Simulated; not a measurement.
# Charge state −1 of V_Sn in SnO2 (P4_2/mnm)

Aim: the structure, spin and electronic states of V_Sn in SnO2 (P4_2/mnm) with charge −1. The model is a cell of 72 host atoms with 1 Sn taken out.

Method: plane-wave PAW DFT, r2SCAN and PBEsol; relaxation and single points of a defect supercell at fixed charge in a uniform background.

Report form: the programs' logs are mostly left out.

## (1) The starting structure

The cell holds 71 atoms: 23 Sn and 48 O. Cell: a = 9.516 Å, b = 9.516 Å, c = 9.602 Å, α = 90.0°, β = 90.0°, γ = 90.0°. It derives from SnO2 (space group P4_2/mnm). Nearest the centre at fractional (0.500, 0.500, 0.667): O70 at 2.06 Å, O18 at 2.06 Å, O45 at 2.07 Å, O28 at 2.07 Å, O51 at 2.07 Å, O34 at 2.07 Å, Sn62 at 3.20 Å, Sn56 at 3.20 Å. The cell carries charge −1.

The host's dielectric constants go in as inputs: (4.60, 4.60, 4.91) for the electrons alone, (13.48, 13.48, 10.42) with the ions, from a response run on this crystal (DFPT, PBEsol) at that run's own cell.

The cell's shortest repeat is 9.5 Å.

The total moment is held at 1 μB.

## (2) Relaxing the atoms, r2SCAN

Each atom starts 0.05 Å or so off its site in a random direction: a symmetric start keeps its symmetry, and would miss off-centre moves and Jahn–Teller distortions. Forces are taken at one point at (¼, ¼, ¼). The cell holds 1 electron more than the neutral one, with a uniform background that keeps it neutral on the whole. The electron count is odd, so at least one spin is unpaired; this run locks the moment at 1 μB.

File qm1_M1.relax/input.yaml:

```yaml
crystal:
  lattice:
    - [9.51550307, 0.0, 0.0]
    - [0.0, 9.51550307, 0.0]
    - [0.0, 0.0, 9.60204439]
  atoms:
    - { symbol: Sn, position: [0.25, 0.25, 0.16666667] }
    - { symbol: Sn, position: [0.0, 0.0, 0.0] }
    - { symbol: O, position: [0.09702862, 0.40297138, 0.16666667] }
    - { symbol: O, position: [0.40297138, 0.09702862, 0.16666667] }
    - { symbol: O, position: [0.15297138, 0.15297138, 0.0] }
    - { symbol: O, position: [0.34702862, 0.34702862, 0.0] }
    - { symbol: Sn, position: [0.25, 0.25, 0.5] }
    - { symbol: Sn, position: [0.0, 0.0, 0.33333333] }
    - { symbol: O, position: [0.09702862, 0.40297138, 0.5] }
    - { symbol: O, position: [0.40297138, 0.09702862, 0.5] }
    - { symbol: O, position: [0.15297138, 0.15297138, 0.33333333] }
    - { symbol: O, position: [0.34702862, 0.34702862, 0.33333333] }
    - { symbol: Sn, position: [0.25, 0.25, 0.83333333] }
    - { symbol: Sn, position: [0.0, 0.0, 0.66666667] }
    - { symbol: O, position: [0.09702862, 0.40297138, 0.83333333] }
    - { symbol: O, position: [0.40297138, 0.09702862, 0.83333333] }
    - { symbol: O, position: [0.15297138, 0.15297138, 0.66666667] }
    - { symbol: O, position: [0.34702862, 0.34702862, 0.66666667] }
    - { symbol: Sn, position: [0.25, 0.75, 0.16666667] }
    - { symbol: Sn, position: [0.0, 0.5, 0.0] }
    - { symbol: O, position: [0.09702862, 0.90297138, 0.16666667] }
    - { symbol: O, position: [0.40297138, 0.59702862, 0.16666667] }
    - { symbol: O, position: [0.15297138, 0.65297138, 0.0] }
    - { symbol: O, position: [0.34702862, 0.84702862, 0.0] }
    - { symbol: Sn, position: [0.25, 0.75, 0.5] }
    - { symbol: Sn, position: [0.0, 0.5, 0.33333333] }
    - { symbol: O, position: [0.09702862, 0.90297138, 0.5] }
    - { symbol: O, position: [0.40297138, 0.59702862, 0.5] }
    - { symbol: O, position: [0.15297138, 0.65297138, 0.33333333] }
    - { symbol: O, position: [0.34702862, 0.84702862, 0.33333333] }
    - { symbol: Sn, position: [0.25, 0.75, 0.83333333] }
    - { symbol: Sn, position: [0.0, 0.5, 0.66666667] }
    - { symbol: O, position: [0.09702862, 0.90297138, 0.83333333] }
    - { symbol: O, position: [0.40297138, 0.59702862, 0.83333333] }
    - { symbol: O, position: [0.15297138, 0.65297138, 0.66666667] }
    - { symbol: O, position: [0.34702862, 0.84702862, 0.66666667] }
    - { symbol: Sn, position: [0.75, 0.25, 0.16666667] }
    - { symbol: Sn, position: [0.5, 0.0, 0.0] }
    - { symbol: O, position: [0.59702862, 0.40297138, 0.16666667] }
    - { symbol: O, position: [0.90297138, 0.09702862, 0.16666667] }
    - { symbol: O, position: [0.65297138, 0.15297138, 0.0] }
    - { symbol: O, position: [0.84702862, 0.34702862, 0.0] }
    - { symbol: Sn, position: [0.75, 0.25, 0.5] }
    - { symbol: Sn, position: [0.5, 0.0, 0.33333333] }
    - { symbol: O, position: [0.59702862, 0.40297138, 0.5] }
    - { symbol: O, position: [0.90297138, 0.09702862, 0.5] }
    - { symbol: O, position: [0.65297138, 0.15297138, 0.33333333] }
    - { symbol: O, position: [0.84702862, 0.34702862, 0.33333333] }
    - { symbol: Sn, position: [0.75, 0.25, 0.83333333] }
    - { symbol: Sn, position: [0.5, 0.0, 0.66666667] }
    - { symbol: O, position: [0.59702862, 0.40297138, 0.83333333] }
    - { symbol: O, position: [0.90297138, 0.09702862, 0.83333333] }
    - { symbol: O, position: [0.65297138, 0.15297138, 0.66666667] }
    - { symbol: O, position: [0.84702862, 0.34702862, 0.66666667] }
    - { symbol: Sn, position: [0.75, 0.75, 0.16666667] }
    - { symbol: Sn, position: [0.5, 0.5, 0.0] }
    - { symbol: O, position: [0.59702862, 0.90297138, 0.16666667] }
    - { symbol: O, position: [0.90297138, 0.59702862, 0.16666667] }
    - { symbol: O, position: [0.65297138, 0.65297138, 0.0] }
    - { symbol: O, position: [0.84702862, 0.84702862, 0.0] }
    - { symbol: Sn, position: [0.75, 0.75, 0.5] }
    - { symbol: Sn, position: [0.5, 0.5, 0.33333333] }
    - { symbol: O, position: [0.59702862, 0.90297138, 0.5] }
    - { symbol: O, position: [0.90297138, 0.59702862, 0.5] }
    - { symbol: O, position: [0.65297138, 0.65297138, 0.33333333] }
    - { symbol: O, position: [0.84702862, 0.84702862, 0.33333333] }
    - { symbol: Sn, position: [0.75, 0.75, 0.83333333] }
    - { symbol: O, position: [0.59702862, 0.90297138, 0.83333333] }
    - { symbol: O, position: [0.90297138, 0.59702862, 0.83333333] }
    - { symbol: O, position: [0.65297138, 0.65297138, 0.66666667] }
    - { symbol: O, position: [0.84702862, 0.84702862, 0.66666667] }
  host:
    repeats: [2, 2, 3]
    atoms:
      - { symbol: Sn, position: [0.5, 0.5, 0.5] }
      - { symbol: Sn, position: [0.0, 0.0, 0.0] }
      - { symbol: O, position: [0.19405723, 0.80594277, 0.5] }
      - { symbol: O, position: [0.80594277, 0.19405723, 0.5] }
      - { symbol: O, position: [0.30594277, 0.30594277, 0.0] }
      - { symbol: O, position: [0.69405723, 0.69405723, 0.0] }
total_charge: -1
basis:
  ecutwfc: 500
  xc_grid: 2
hamiltonian:
  xc: r2scan
  pseudopotentials: { kind: paw, paw: { folder: soft_1 } }
kpoints:
  mp_grid: { grid: [1, 1, 1], shift: [0.25, 0.25, 0.25] }
magnetization:
  spin_polarized: true
  initial_magnetization: 1
  spin_locking: { lock_magnetization: hard }
scf:
  occupations: { method: fixed }
  max_iter: 80
output:
  forces: true
  charged_corrections:
    epsilon: [4.6, 4.6, 4.91]
    static_epsilon: [13.48, 13.48, 10.42]
    defect_position: [0.5, 0.5, 0.666667]
relax:
  f_tol: 0.02
  max_steps: 80
  random_displacement: { amplitude: 0.05, seed: 7228 }
checkpoint:
  write: "../qm1_M1.relax.run"
  compress: false
  write_wavefunctions: true
  write_every: 100000
```

Command:

```bash
> dft run input.yaml --threads 8 --pin off --max-ram 15073MiB --backend cpu --events-out ev --progress --plain --runs-dir out
```

Elapsed: 9.1 min, on 8 threads of Arm Neoverse V2, shared host; peak memory 4.9 GiB; 71 min of CPU time.

Relaxation path:

```tsv
step	energy less that of the first step (eV)	largest force component (eV/Å)
1	0.0000	2.1160
2	-1.8425	0.6828
3	-2.1287	0.4454
4	-1.7662	1.5027
5	-2.2376	0.1817
6	-2.2516	0.1555
7	-2.2587	0.1294
8	-2.2646	0.1281
9	-2.2543	0.3519
10	-2.2738	0.1193
11	-2.2174	0.7232
12	-2.2812	0.1786
13	-2.2846	0.0423
14	-2.2850	0.0165
```

Relaxation steps 4, 9, 11 were tried and not accepted.

The atoms that moved most (Å, from the sites as typed, ahead of the random displacement, the mean shift of all atoms taken out):

```tsv
atom	dx	dy	dz	length
O34	0.081	0.222	0.159	0.285
O45	0.206	0.074	-0.146	0.263
O28	-0.008	0.072	-0.083	0.110
Sn56	0.077	-0.071	-0.020	0.107
Sn62	-0.070	0.075	0.027	0.106
O51	0.064	-0.009	0.081	0.103
Sn31	-0.080	0.030	-0.027	0.090
Sn43	0.027	-0.075	0.024	0.083
```

The largest force component ends at 0.0165 eV/Å, within the tolerance of 0.02 eV/Å. The energy fell by 2.29 eV, counted from the randomly displaced start.

Neighbours of the ideal centre at the end:

```tsv
atom	distance (Å)
O70	2.017
O18	2.093
O51	2.159
O28	2.168
O45	2.247
O34	2.260
Sn62	3.177
Sn56	3.181
```

## (3) Levels and charges at this geometry

The relaxed structure is kept and the sampling changed to a 2×2×2 shifted mesh. This run also reports how far each state near the gap is spread, and the spin density at the nuclei.

The sampling is now a 2×2×2 shifted mesh.

File qm1_M1.point/input.yaml:

```yaml
crystal:
  checkpoint: "../qm1_M1.relax.run"
  host: checkpoint
total_charge: -1
basis:
  ecutwfc: 500
  xc_grid: 2
hamiltonian:
  xc: r2scan
  pseudopotentials: { kind: paw, paw: { folder: soft_1 } }
kpoints:
  mp_grid: { grid: [2, 2, 2], shift: [0.5, 0.5, 0.5] }
magnetization:
  spin_polarized: true
  initial_magnetization: 1
  spin_locking: { lock_magnetization: hard }
scf:
  occupations: { method: fermi_dirac, width: 0.01 }
  max_iter: 80
output:
  forces: true
  eigenvalues: true
  charged_corrections:
    epsilon: [4.6, 4.6, 4.91]
    static_epsilon: [13.48, 13.48, 10.42]
    defect_position: [0.5, 0.5, 0.666667]
  eigenstates: { localisation: true }
  populations: true
  efg: {}
  band_densities: [{ bands: [v1, v1] }, { bands: [c1, c1] }]
  write_density: true
  write_potential: true
  volumetric_format: npy
checkpoint:
  read: "../qm1_M1.relax.run"
  write: "../qm1_M1.point.run"
  compress: false
  write_wavefunctions: false
  write_every: 100000
```

It took 3.4 min on 8 threads; peak memory 13 GiB.

Under r2SCAN at a 2×2×2 shifted mesh the largest force component on this structure is 0.05 eV/Å.

States next to the filling edge at the first k-point, on the run's own zero (eigenstates.tsv). The participation number counts the atoms that a state is spread over, of 71; bands count from 0.

```tsv
spin	band	energy (eV)	occupation	participation	largest share on	share
down	299	8.078	1.00	23.5	O18	0.14
down	300	8.297	1.00	5.7	O51	0.31
down	301	8.357	1.00	4.9	O28	0.37
down	302	8.424	1.00	6.5	O51	0.27
down	303	8.628	1.00	5.4	O51	0.29
down	304	8.687	1.00	3.7	O18	0.47
down	305	9.291	0.00	2.2	O45	0.66
down	306	9.335	0.00	2.1	O34	0.68
down	307	11.418	0.00	67.8	Sn67	0.02
down	308	12.822	0.00	46.5	Sn44	0.04
down	309	12.987	0.00	48.3	Sn61	0.05
up	300	8.078	1.00	12.0	O18	0.25
up	301	8.258	1.00	8.9	O51	0.22
up	302	8.373	1.00	6.3	O18	0.29
up	303	8.441	1.00	5.8	O28	0.30
up	304	8.594	1.00	4.3	O51	0.42
up	305	8.626	1.00	4.9	O28	0.33
up	306	9.184	0.00	1.8	O70	0.75
up	307	11.402	0.00	67.8	Sn8	0.02
up	308	12.810	0.00	46.8	Sn32	0.04
up	309	12.984	0.00	49.6	Sn61	0.05
up	310	13.136	0.00	56.1	Sn8	0.05
```

Under r2SCAN at the first k-point of a 2×2×2 shifted mesh, the highest filled state is spin down, spread over 4 of 71 atoms, and the lowest empty one, 0.50 eV above it, is spin up, spread over 2 of 71 atoms.

Löwdin populations of the atoms near the centre, and their excess over far atoms of the same element, which can also hold differences between inequivalent host sites (the log counts sites from 0):

```tsv
atom	distance from the centre (Å)	electrons	excess
O70	2.02	6.450	-0.418
O18	2.09	6.831	-0.036
O51	2.16	6.847	-0.020
O28	2.17	6.849	-0.018
O45	2.25	6.492	-0.375
O34	2.26	6.488	-0.379
Sn62	3.18	12.149	-0.004
Sn56	3.18	12.149	-0.004
```

The largest moments in the atoms' spheres: O70 -0.74, O34 0.73, O45 0.72, O24 0.09, O48 0.08, O18 0.07 μB.

Spin density in the ab plane at fractional z = 0.667, through the centre, with atoms of Sn and O within 0.45 Å of it.

Values in e/Å³, 13 rows by 16 columns, each cell a mean:
```
 0.0  0.0  0.0  0.0  0.0  0.0  0.0  0.0  0.0  0.0  0.0  0.0  0.0  0.0  0.0  0.0
 0.0  0.0  0.0  0.0  0.0  0.0  0.0  0.0  0.0  0.0  0.0  0.0  0.0  0.0  0.0  0.0
 0.0  0.0  0.0  0.0  0.0  0.0  0.0  0.0  0.0  0.0  0.0  0.0  0.0  0.0  0.0  0.0
 0.0  0.0  0.0  0.0  0.0  0.0  0.0  0.0  0.0 -0.2 -0.4  0.0  0.0  0.0  0.0  0.0
 0.0  0.0  0.0  0.0  0.0  0.0  0.0  0.0  0.0 -0.3 -1.1 -0.5  0.0  0.0  0.0  0.0
 0.0  0.0  0.0  0.0  0.0  0.0  0.0  0.0  0.0  0.0 -0.2 -0.2  0.0  0.0  0.0  0.0
 0.0  0.0  0.0  0.0  0.0  0.0  0.0  0.0  0.0  0.0  0.0  0.0  0.0  0.0  0.0  0.0
 0.0  0.0  0.0  0.0  0.0  0.0  0.0  0.0  0.0  0.0  0.0  0.0  0.0  0.0  0.0  0.0
 0.0  0.0  0.0  0.0  0.0  0.1  0.1  0.0  0.0  0.0  0.0  0.0  0.0  0.0  0.0  0.0
 0.0  0.0  0.0  0.0  0.0  0.0  0.0  0.0  0.0  0.0  0.0  0.0  0.0  0.0  0.0  0.0
 0.0  0.0  0.0  0.0  0.0  0.0  0.0  0.0  0.0  0.0  0.0  0.0  0.0  0.0  0.0  0.0
 0.0  0.0  0.0  0.0  0.0  0.0  0.0  0.0  0.0  0.0  0.0  0.0  0.0  0.0  0.0  0.0
 0.0  0.0  0.0  0.0  0.0  0.0  0.0  0.0  0.0  0.0  0.0  0.0  0.0  0.0  0.0  0.0
```
Columns run along a (9.5 Å), rows up along b (9.5 Å). Atoms in or near the plane, at fractional coordinates: Sn at (0.00, 0.00), O at (0.15, 0.15), O at (0.34, 0.34), Sn at (0.00, 0.50), O at (0.15, 0.65), O at (0.34, 0.85), Sn at (0.50, 0.00), O at (0.65, 0.15), O at (0.85, 0.34), O at (0.65, 0.65), O at (0.85, 0.85).

Valence density in the ab plane at fractional z = 0.667, through the centre, with atoms of Sn and O within 0.45 Å of it. It is the smooth field of the valence electrons, not physical close to the nuclei.

Ten even steps from '0' (0 e/Å³) to '9' (11 e/Å³), each cell a mean:
```
740000000001475200000000026
210000000100121000000000001
000000002420000000000133100
000000014641000000000156200
000000001210000000000123100
000000000000000000000000000
000110000000000001100000000
001452000000000014410000000
001463000000000026410000000
000121000000000012100000000
420000000000000000000000013
951000000000000000000000027
841000000000000000000000026
210000000000000000000000001
000000002320000000000023100
000000013641000000000156300
000000002320000000000123200
000000000000000000000000000
000010000000000001100000000
001352000000000024410000000
001463000000000025510000000
000121000000000012100000000
420000000000243100000000013
951000000001597200000000027
```
Columns run along a (9.5 Å), rows up along b (9.5 Å). Atoms in or near the plane, at fractional coordinates: Sn at (0.00, 0.00), O at (0.15, 0.15), O at (0.34, 0.34), Sn at (0.00, 0.50), O at (0.15, 0.65), O at (0.34, 0.85), Sn at (0.50, 0.00), O at (0.65, 0.15), O at (0.85, 0.34), O at (0.65, 0.65), O at (0.85, 0.85).

Electrostatic potential energy in the ab plane at fractional z = 0.667, through the centre, with atoms of Sn and O within 0.45 Å of it. With pseudopotentials it is smooth inside the atoms' cores, unlike the true potential.

Ten even steps from '0' (-28 eV) to '9' (18 eV), each cell a mean:
```
842689999862486258899998427
225789998665222378999977632
567889972016666788999610376
888888850006888888888300278
999988873148999998888611589
999988888899999988888878999
998646888899999974578888999
995001788999999820048888999
784001799999999820038888887
356436999999999963378988764
424789999999999999999988623
962689999999999999999987428
952689999999999999999998427
225789999899999999999987632
567889983138999999999721366
888888860006999999988400178
999988872038999999888610389
999988888789999999888877899
998657888899999985578888999
996102788899999830048888998
784001799888777720038888887
346326999886433652379998753
523789999873253268899988523
962689999862698248999987439
```
Columns run along a (9.5 Å; values clipped at the 3rd and 97th percentile), rows up along b (9.5 Å). Atoms in or near the plane, at fractional coordinates: Sn at (0.00, 0.00), O at (0.15, 0.15), O at (0.34, 0.34), Sn at (0.00, 0.50), O at (0.15, 0.65), O at (0.34, 0.85), Sn at (0.50, 0.00), O at (0.65, 0.15), O at (0.85, 0.34), O at (0.65, 0.65), O at (0.85, 0.85).

## (4) Levels and charges at this geometry, PBEsol

PBEsol on the same structure is run to see how far the result rests on the functional, though not on the errors that semilocal functionals share; the sampling changes too, to one point at (¼, ¼, ¼), so differences hold both changes. This run also reports how far each state near the gap is spread, and the spin density at the nuclei.

The sampling is now one point at (¼, ¼, ¼).

File qm1_M1.pbesol/input.yaml:

```yaml
crystal:
  checkpoint: "../qm1_M1.relax.run"
  host: checkpoint
total_charge: -1
basis:
  ecutwfc: 420
  xc_grid: 2
hamiltonian:
  xc: pbesol
  pseudopotentials: { kind: paw, paw: { folder: soft_1 }, xc_functional: pbe }
kpoints:
  mp_grid: { grid: [1, 1, 1], shift: [0.25, 0.25, 0.25] }
magnetization:
  spin_polarized: true
  initial_magnetization: 1
  spin_locking: { lock_magnetization: hard }
scf:
  occupations: { method: fermi_dirac, width: 0.01 }
  max_iter: 80
output:
  forces: true
  eigenvalues: true
  charged_corrections:
    epsilon: [4.6, 4.6, 4.91]
    static_epsilon: [13.48, 13.48, 10.42]
    defect_position: [0.5, 0.5, 0.666667]
  eigenstates: { localisation: true }
  populations: true
  efg: {}
checkpoint:
  write: "../qm1_M1.pbesol.run"
  compress: false
  write_wavefunctions: false
  write_every: 100000
```

Wall time 45 s (8 threads); peak memory 3.3 GiB; 5.7 min of CPU time.

Under PBEsol at one point at (¼, ¼, ¼) the largest force component on this structure is 0.65 eV/Å, so it isn't at rest in these settings.

Under PBEsol at one point at (¼, ¼, ¼), the highest filled state is spin down, spread over 7 of 71 atoms, and the lowest empty one, 0.24 eV above it, is spin up, spread over 3 of 71 atoms.

The largest moments in the atoms' spheres: O70 -0.57, O34 0.55, O45 0.52, O18 0.15, O24 0.11, O48 0.10 μB.

## (5) Summary of results

* charge: −1
* total moment: 1.00 μB, locked in the input
* energy gained in the first finished relaxation of this state as set up: 2.29 eV, from the randomly displaced start
* largest displacement from the ideal sites (r2SCAN): 0.29 Å
* atoms nearest to the centre (r2SCAN): O 2.02, O 2.09, O 2.16, O 2.17, O 2.25, O 2.26 Å
* highest filled state at the first k-point (r2SCAN, 2×2×2 shifted mesh): spin down, spread over 4 of 71 atoms
* lowest empty state at the first k-point (r2SCAN, 2×2×2 shifted mesh): 0.50 eV above it, spin up, spread over 2 of 71 atoms
* largest moment in an atom's sphere (r2SCAN, 2×2×2 shifted mesh): -0.74 μB on O70; 2 others come within a tenth of that
* highest filled state at the first k-point (PBEsol, one point at (¼, ¼, ¼)): spin down, spread over 7 of 71 atoms
* lowest empty state at the first k-point (PBEsol, one point at (¼, ¼, ¼)): 0.24 eV above it, spin up, spread over 3 of 71 atoms
* largest moment in an atom's sphere (PBEsol, one point at (¼, ¼, ¼)): -0.57 μB on O70; 2 others come within a tenth of that

With three holes on this vacancy, spin 3/2 (3 μB) is the likely ground state, so this state at a lower moment may be an excited one. At charge −1 the cell relaxes by 2.29 eV from its start (a figure that depends in part on that start) in its first finished relaxation; after the last one (r2SCAN) atoms stand up to 0.29 Å from the ideal sites; at the first k-point (r2SCAN, 2×2×2 shifted mesh) the highest filled state is spread over 4 of 71 atoms and the lowest empty one lies 0.50 eV above it. The energy fell by 2.285 eV from the randomly displaced start; against the sites as typed, O34 ends farthest off, by 0.29 Å, once the mean shift is taken out. Limits (r2SCAN results): r2SCAN makes the gap too small and tends to spread out bound carriers; spin–orbit coupling, which can matter with heavy atoms, is left out.

[Logs are printed without paths, hosts, clocks, repeated set-up lines and the standing remarks that a program may print on its own settings, such as how far it seeks lower states.]

[Hosts, paths, dates, database ids (printed as entryN), source tags and the programs' standing remarks are cut or masked in the printed files.]

[A defect's name tells the site on which it was built; relaxed atoms can leave that site.]

[For some hosts the program warned that the k-mesh of the response run may be too coarse for force constants and the static dielectric constant; such warnings are not shown here.]
